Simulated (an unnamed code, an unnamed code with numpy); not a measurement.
# Band extrema and thermoelectric coefficients of BaTiO3, part 3 of 3

How do electrons and holes move in BaTiO3? Find the band edges, their curvature and the transport coefficients against doping.

unnamed code; DFT PBEsol, scalar-relativistic, plane waves, PAW; PAW set soft_1.

So far, gap on the ground-state mesh (eV): step 2 (a first look on a coarse mesh) 1.79; step 3 (relaxing cell and atoms, k-mesh 6×6×6, smearing width 0.02 eV) 1.85; step 8 (k-mesh 6×6×6, smearing width 0.01 eV, other band count) 1.85.

The database entry behind the starting cell differs from later determinations by our own check (c/a about 0.6 % short), so it need not match the best structure at ambient conditions.

**9. Transport from the interpolated bands**

Boltzmann transport with one relaxation time: doping only moves the chemical potential, and τ drops out of the Seebeck and Hall coefficients.

This step: DFT PBEsol, scalar-relativistic, plane waves, PAW; PAW set soft_1 (unnamed code with numpy post-processing).

This step gave:

| Quantity | Value |
| --- | --- |
| hole density-of-states mass at 300 K | 3.25 m_e, all valleys |
| electron density-of-states mass at 300 K | 1.15 m_e, all valleys; rough where light |
| gap used | 1.853 eV |

Rigid bands, constant relaxation time; rows that the mesh does not resolve are left out; y agrees with x. Transport, by row, the first 40 of 48 rows:

| T (K) | doping (cm^-3, + holes) | mu - E_VBM (eV) | S x (uV/K) | S z (uV/K) | sigma/tau x (1/(Ω m s)) | sigma/tau z (1/(Ω m s)) | kappa_e/tau x (W/(m K s)) | kappa_e/tau z (W/(m K s)) | S² sigma/tau x (W/(m K² s)) | S² sigma/tau z (W/(m K² s)) | R_H, B along z (cm³/C) | Lorenz number (1e-8 V²/K²) | conductivity mass (m_e) | minority/majority carriers | mean S with tau ~ 1/DOS (uV/K) |
| --- | --- | --- | --- | --- | --- | --- | --- | --- | --- | --- | --- | --- | --- | --- | --- |
| 300 | -1.00e21 | 2.12 | -30.8 | -109.3 | 5.18e19 | 8.92e17 | 3.58e14 | 1.50e13 | 4.93e10 | 1.07e10 | -0.00636 | 2.33 | 0.808 | 3.50e-37 | -17.2 |
| 300 | -3.00e20 | 1.977 | -85.2 | -38.2 | 1.81e19 | 4.82e17 | 1.16e14 | 2.86e12 | 1.32e11 | 7.03e8 | -0.0208 | 2.13 | 0.691 | 3.10e-34 | -53.9 |
| 300 | -1.00e20 | 1.909 | -146.2 | -111.3 | 6.32e18 | 2.40e17 | 3.96e13 | 1.11e12 | 1.35e11 | 2.98e9 | -0.0625 | 2.08 | 0.656 | 1.30e-32 | -96.9 |
| 300 | -3.00e19 | 1.861 | -232.2 | -206.5 | 1.94e18 | 8.12e16 | 1.16e13 | 3.46e11 | 1.04e11 | 3.46e9 | -0.209 | 1.99 | 0.641 | 2.70e-31 | -178.6 |
| 300 | -1.00e19 | 1.827 | -321 | -298.4 | 6.50e17 | 2.78e16 | 3.82e12 | 1.16e11 | 6.70e10 | 2.48e9 | -0.626 | 1.94 | 0.636 | 3.00e-30 | -265.6 |
| 300 | -3.00e18 | 1.794 | -422.6 | -401.2 | 1.96e17 | 8.42e15 | 1.14e12 | 3.49e10 | 3.50e10 | 1.36e9 | -2.09 | 1.93 | 0.634 | 3.60e-29 | -366.5 |
| 300 | -1.00e18 | 1.765 | -516.6 | -495.5 | 6.53e16 | 2.81e15 | 3.79e11 | 1.16e10 | 1.74e10 | 6.91e8 | -6.26 | 1.92 | 0.634 | 3.30e-28 | -460.3 |
| 300 | -1.00e17 | 1.705 | -714.8 | -693.8 | 6.53e15 | 2.82e14 | 3.79e10 | 1.16e9 | 3.34e9 | 1.36e8 | -62.6 | 1.92 | 0.633 | 3.30e-26 | -658.3 |
| 300 | 1.00e17 | 0.1885 | 842.5 | 767.1 | 2.67e15 | 3.31e13 | 1.31e10 | 2.64e8 | 1.90e9 | 19500000 | 64 | 1.64 | 1.57 | 3.30e-26 | 798 |
| 300 | 1.00e18 | 0.129 | 644.1 | 568.8 | 2.67e16 | 3.30e14 | 1.31e11 | 2.64e9 | 1.11e10 | 1.07e8 | 6.4 | 1.64 | 1.57 | 3.30e-28 | 599.7 |
| 300 | 3.00e18 | 0.1005 | 549.6 | 474.3 | 8.02e16 | 9.85e14 | 3.93e11 | 7.94e9 | 2.42e10 | 2.22e8 | 2.13 | 1.64 | 1.57 | 3.70e-29 | 505.4 |
| 300 | 1.00e19 | 0.0689 | 446.2 | 371.2 | 2.67e17 | 3.23e15 | 1.31e12 | 2.67e10 | 5.31e10 | 4.45e8 | 0.64 | 1.64 | 1.57 | 3.30e-30 | 402.6 |
| 300 | 3.00e19 | 0.0394 | 352.5 | 278.5 | 7.98e17 | 9.25e15 | 3.92e12 | 8.20e10 | 9.92e10 | 7.17e8 | 0.213 | 1.65 | 1.58 | 3.50e-31 | 310.9 |
| 300 | 1.00e20 | 0.0045 | 251.9 | 183.4 | 2.63e18 | 2.62e16 | 1.31e13 | 2.97e11 | 1.67e11 | 8.83e8 | 0.064 | 1.67 | 1.6 | 2.70e-32 | 216.4 |
| 300 | 3.00e20 | -0.0345 | 164 | 134.9 | 7.70e18 | 5.20e16 | 3.96e13 | 1.10e12 | 2.07e11 | 9.47e8 | 0.0213 | 1.73 | 1.64 | 2.00e-33 | 141.9 |
| 300 | 1.00e21 | -0.1048 | 75.8 | 380 | 2.41e19 | 1.37e17 | 1.44e14 | 4.01e12 | 1.38e11 | 1.98e10 | 0.00631 | 2.02 | 1.75 | 3.90e-35 | 63.9 |
| 600 | -1.00e21 | 2.108 | -66.2 | -302.8 | 4.87e19 | 2.63e18 | 6.24e14 | 6.99e13 | 2.14e11 | 2.41e11 | -0.00661 | 2.2 | 0.845 | 8.40e-19 | -29.2 |
| 600 | -3.00e20 | 1.957 | -141.2 | -210.6 | 1.71e19 | 4.97e17 | 1.88e14 | 2.06e13 | 3.41e11 | 2.20e10 | -0.0212 | 1.91 | 0.73 | 5.20e-17 | -102 |
| 600 | -1.00e20 | 1.871 | -223.5 | -238.1 | 5.95e18 | 1.91e17 | 6.33e13 | 5.71e12 | 2.97e11 | 1.08e10 | -0.0632 | 1.82 | 0.699 | 8.30e-16 | -173.3 |
| 600 | -3.00e19 | 1.797 | -321.6 | -323.8 | 1.81e18 | 6.16e16 | 1.90e13 | 1.57e12 | 1.88e11 | 6.45e9 | -0.21 | 1.79 | 0.688 | 1.10e-14 | -267.1 |
| 600 | -1.00e19 | 1.737 | -414.5 | -413.8 | 6.07e17 | 2.10e16 | 6.35e12 | 5.09e11 | 1.04e11 | 3.59e9 | -0.631 | 1.78 | 0.684 | 1.10e-13 | -358.7 |
| 600 | -3.00e18 | 1.674 | -517.6 | -516 | 1.82e17 | 6.34e15 | 1.91e12 | 1.51e11 | 4.89e10 | 1.69e9 | -2.1 | 1.78 | 0.683 | 1.20e-12 | -461.4 |
| 600 | -1.00e18 | 1.617 | -612.1 | -610.2 | 6.09e16 | 2.12e15 | 6.35e11 | 5.02e10 | 2.28e10 | 7.88e8 | -6.31 | 1.78 | 0.683 | 1.10e-11 | -555.7 |
| 600 | -1.00e17 | 1.498 | -810.4 | -808.5 | 6.09e15 | 2.12e14 | 6.35e10 | 5.02e9 | 4.00e9 | 1.38e8 | -63.1 | 1.78 | 0.683 | 1.10e-9 | -754 |
| 600 | 1.00e17 | 0.4322 | 918.6 | 1214 | 2.40e15 | 7.80e13 | 2.31e10 | 2.11e9 | 2.03e9 | 1.15e8 | 64.1 | 1.65 | 1.73 | 1.10e-9 | 883.7 |
| 600 | 1.00e18 | 0.3131 | 720.1 | 1016 | 2.40e16 | 7.81e14 | 2.31e11 | 2.11e10 | 1.25e10 | 8.06e8 | 6.41 | 1.65 | 1.73 | 1.10e-11 | 685.3 |
| 600 | 3.00e18 | 0.2562 | 625.5 | 921.3 | 7.20e16 | 2.34e15 | 6.94e11 | 6.32e10 | 2.82e10 | 1.99e9 | 2.14 | 1.65 | 1.73 | 1.20e-12 | 590.6 |
| 600 | 1.00e19 | 0.1937 | 521.8 | 818.1 | 2.40e17 | 7.84e15 | 2.32e12 | 2.10e11 | 6.53e10 | 5.25e9 | 0.641 | 1.65 | 1.73 | 1.10e-13 | 487.1 |
| 600 | 3.00e19 | 0.1361 | 427.4 | 724.8 | 7.18e17 | 2.38e16 | 6.96e12 | 6.21e11 | 1.31e11 | 1.25e10 | 0.214 | 1.66 | 1.74 | 1.20e-14 | 392.9 |
| 600 | 1.00e20 | 0.0709 | 324.5 | 625.3 | 2.38e18 | 8.20e16 | 2.34e13 | 1.99e12 | 2.51e11 | 3.21e10 | 0.064 | 1.68 | 1.75 | 1.00e-15 | 290.7 |
| 600 | 3.00e20 | 0.0057 | 232.3 | 537 | 7.01e18 | 2.76e17 | 7.19e13 | 5.45e12 | 3.78e11 | 7.95e10 | 0.0213 | 1.74 | 1.77 | 9.80e-17 | 199.4 |
| 600 | 1.00e21 | -0.0859 | 138.6 | 417.4 | 2.19e19 | 1.48e18 | 2.58e14 | 1.82e13 | 4.21e11 | 2.58e11 | 0.00633 | 1.96 | 1.87 | 5.00e-18 | 101.1 |
| 900 | -1.00e21 | 2.082 | -103.9 | -326.9 | 4.43e19 | 5.52e18 | 8.23e14 | 1.23e14 | 4.78e11 | 5.89e11 | -0.00699 | 2.09 | 0.898 | 1.80e-12 | -50.2 |
| 900 | -3.00e20 | 1.921 | -184.3 | -403.8 | 1.56e19 | 9.63e17 | 2.49e14 | 4.37e13 | 5.29e11 | 1.57e11 | -0.0221 | 1.87 | 0.789 | 4.70e-11 | -135.5 |
| 900 | -1.00e20 | 1.813 | -271.7 | -463 | 5.42e18 | 2.90e17 | 8.28e13 | 1.58e13 | 4.01e11 | 6.21e10 | -0.0655 | 1.81 | 0.759 | 5.70e-10 | -219.4 |
| 900 | -3.00e19 | 1.712 | -372.6 | -550.7 | 1.65e18 | 8.48e16 | 2.48e13 | 4.85e12 | 2.29e11 | 2.57e10 | -0.218 | 1.79 | 0.748 | 7.10e-9 | -318.5 |
| 900 | -1.00e19 | 1.624 | -466.5 | -640.5 | 5.53e17 | 2.81e16 | 8.28e12 | 1.63e12 | 1.20e11 | 1.15e10 | -0.652 | 1.78 | 0.745 | 6.60e-8 | -411.8 |
| 900 | -3.00e18 | 1.53 | -569.9 | -742.5 | 1.66e17 | 8.42e15 | 2.48e12 | 4.89e11 | 5.40e10 | 4.64e9 | -2.17 | 1.78 | 0.744 | 7.40e-7 | -515 |
| 900 | -1.00e18 | 1.444 | -664.5 | -836.7 | 5.54e16 | 2.81e15 | 8.29e11 | 1.63e11 | 2.45e10 | 1.96e9 | -6.52 | 1.78 | 0.744 | 6.70e-6 | -609.5 |
| 900 | -1.00e17 | 1.266 | -862.2 | -1033 | 5.55e15 | 2.81e14 | 9.06e10 | 1.75e10 | 4.13e9 | 3.00e8 | -65.1 | 1.94 | 0.743 | 6.70e-4 | -807.7 |

Mean of the diagonal. Table of Seebeck coefficient by p-type doping:

| p-type doping (cm^-3) | 300 K (μV/K) | 600 K (μV/K) | 900 K (μV/K) |
| --- | --- | --- | --- |
| 1.0e17 | 817 | 1017 | 1048 |
| 1.0e18 | 619 | 819 | 853 |
| 3.0e18 | 524 | 724 | 759 |
| 1.0e19 | 421 | 621 | 655 |
| 3.0e19 | 328 | 526 | 560 |
| 1.0e20 | 229 | 425 | 457 |
| 3.0e20 | 154 | 334 | 362 |
| 1.0e21 | 177 | 232 | 259 |

Density of states against energy, zero at the valence-band maximum; read off at these points:

energy (eV), density of states (states/eV/cell) and a bar:
```
    -1.50       2.70 ###########
    -1.40       2.21 #########
    -1.30       4.35 #################
    -1.20       5.46 ######################
    -1.10       7.15 ############################
    -1.04       7.56 ##############################
    -1.00       7.41 #############################
    -0.90       6.40 #########################
    -0.80       5.24 #####################
    -0.70       6.21 #########################
    -0.60       4.96 ####################
    -0.50       3.90 ###############
    -0.40       3.17 #############
    -0.30       2.60 ##########
    -0.20       0.91 ####
    -0.10       0.75 ###
     0.00       0.06 
     0.10       0.00 
     0.20       0.00 
     0.30       0.00 
     0.40       0.00 
     0.50       0.00 
     0.60       0.00 
     0.70       0.00 
     0.80       0.00 
     0.90       0.00 
     1.00       0.00 
     1.10       0.00 
     1.20       0.00 
     1.30       0.00 
     1.40       0.00 
     1.50       0.00 
     1.60       0.00 
     1.70       0.00 
     1.80       0.00 
     1.90       0.12 
     2.00       0.29 #
     2.10       0.33 #
     2.20       0.35 #
     2.30       1.21 #####
     2.40       1.58 ######
     2.50       1.63 ######
     2.60       1.74 #######
     2.70       1.95 ########
     2.80       1.71 #######
     2.90       2.13 ########
     3.00       2.27 #########
     3.10       2.33 #########
     3.20       2.89 ###########
     3.30       3.03 ############
```

Settings: bands on 12×12×12 points, 1272 star functions (5 a point), sums on 70×70×70; no shift of the gap.

The thermal density-of-states mass of electrons, 1.1 mₑ, agrees with 1.1 mₑ from the curvature and the valley count.

**10. Outcome**

| Quantity | Value |
| --- | --- |
| gap | 1.853 eV, indirect |
| valence-band maximum | A |
| conduction-band minimum | Γ |
| electron masses (mₑ) | 0.404, 0.404, 7.65 |
| hole masses (mₑ) | 0.804, 0.804, 22.4 |
| Seebeck coefficient at 300 K, n-type 1e19 cm⁻³ (x, y, z) | -321, -321, -298 µV/K |
| Seebeck coefficient at 300 K, p-type 1e19 cm⁻³ (x, y, z) | 446, 446, 371 µV/K |

What this shows: BaTiO3 has an indirect gap of 1.85 eV at this level, from A to Γ, with conductivity masses of 0.59 mₑ (from the curvature) for electrons and 1.2 mₑ for holes. The conduction valley is strongly anisotropic: its heaviest mass is 19 times its lightest. At 1e20 cm⁻³ and 300 K the power factor over τ is larger for holes, by a factor of 1.2; equal relaxation times are assumed, which favours heavy bands. Between 1e17 and 1e18 cm⁻³ the Seebeck coefficient of holes falls by 198 µV/K, the (k/e) ln 10 = 198 µV/K a decade of a non-degenerate gas. Semilocal functionals usually give gaps that are too small, and light masses that are too light along with them. Spin–orbit coupling is left out, which can shift and split bands of the heavier elements. A zone-centre mode is imaginary: this structure is unstable and would distort. The PAW files were made for PBE, whichever functional acts on the valence electrons.

Measured cost of this study's runs, whether or not they are used above (unnamed code, PBEsol, BaTiO3, 5 atoms, cutoff 600 eV), all on 4 threads of Arm Neoverse V2, shared host:

| run | k-mesh | dense mesh | runs | wall time |
| --- | --- | --- | --- | --- |
| SCF | 4×4×4 | – | 1 | 1.3 s |
| cell relaxation | 6×6×6 | – | 2 | 13 to 21 s each |
| SCF, dense-mesh levels and bands, from a saved state | 6×6×6 | 12×12×12 | 1 | 17 s |
| SCF and states at listed k-points, from a saved state | 6×6×6 | – | 3 | 4.3 to 13 s each |

Each time is that of one step. Some steps read the files of earlier runs, which need not all be listed here.

[Launcher and loader lines and one remark on files are left out of these logs.]

[Logs are printed without paths, hosts, clocks, repeated set-up lines and the standing remarks that a program may print on its own settings, such as how far it seeks lower states.]

[Hosts, paths, dates, database ids (printed as entryN), source tags and the programs' standing remarks are cut or masked in the printed files.]
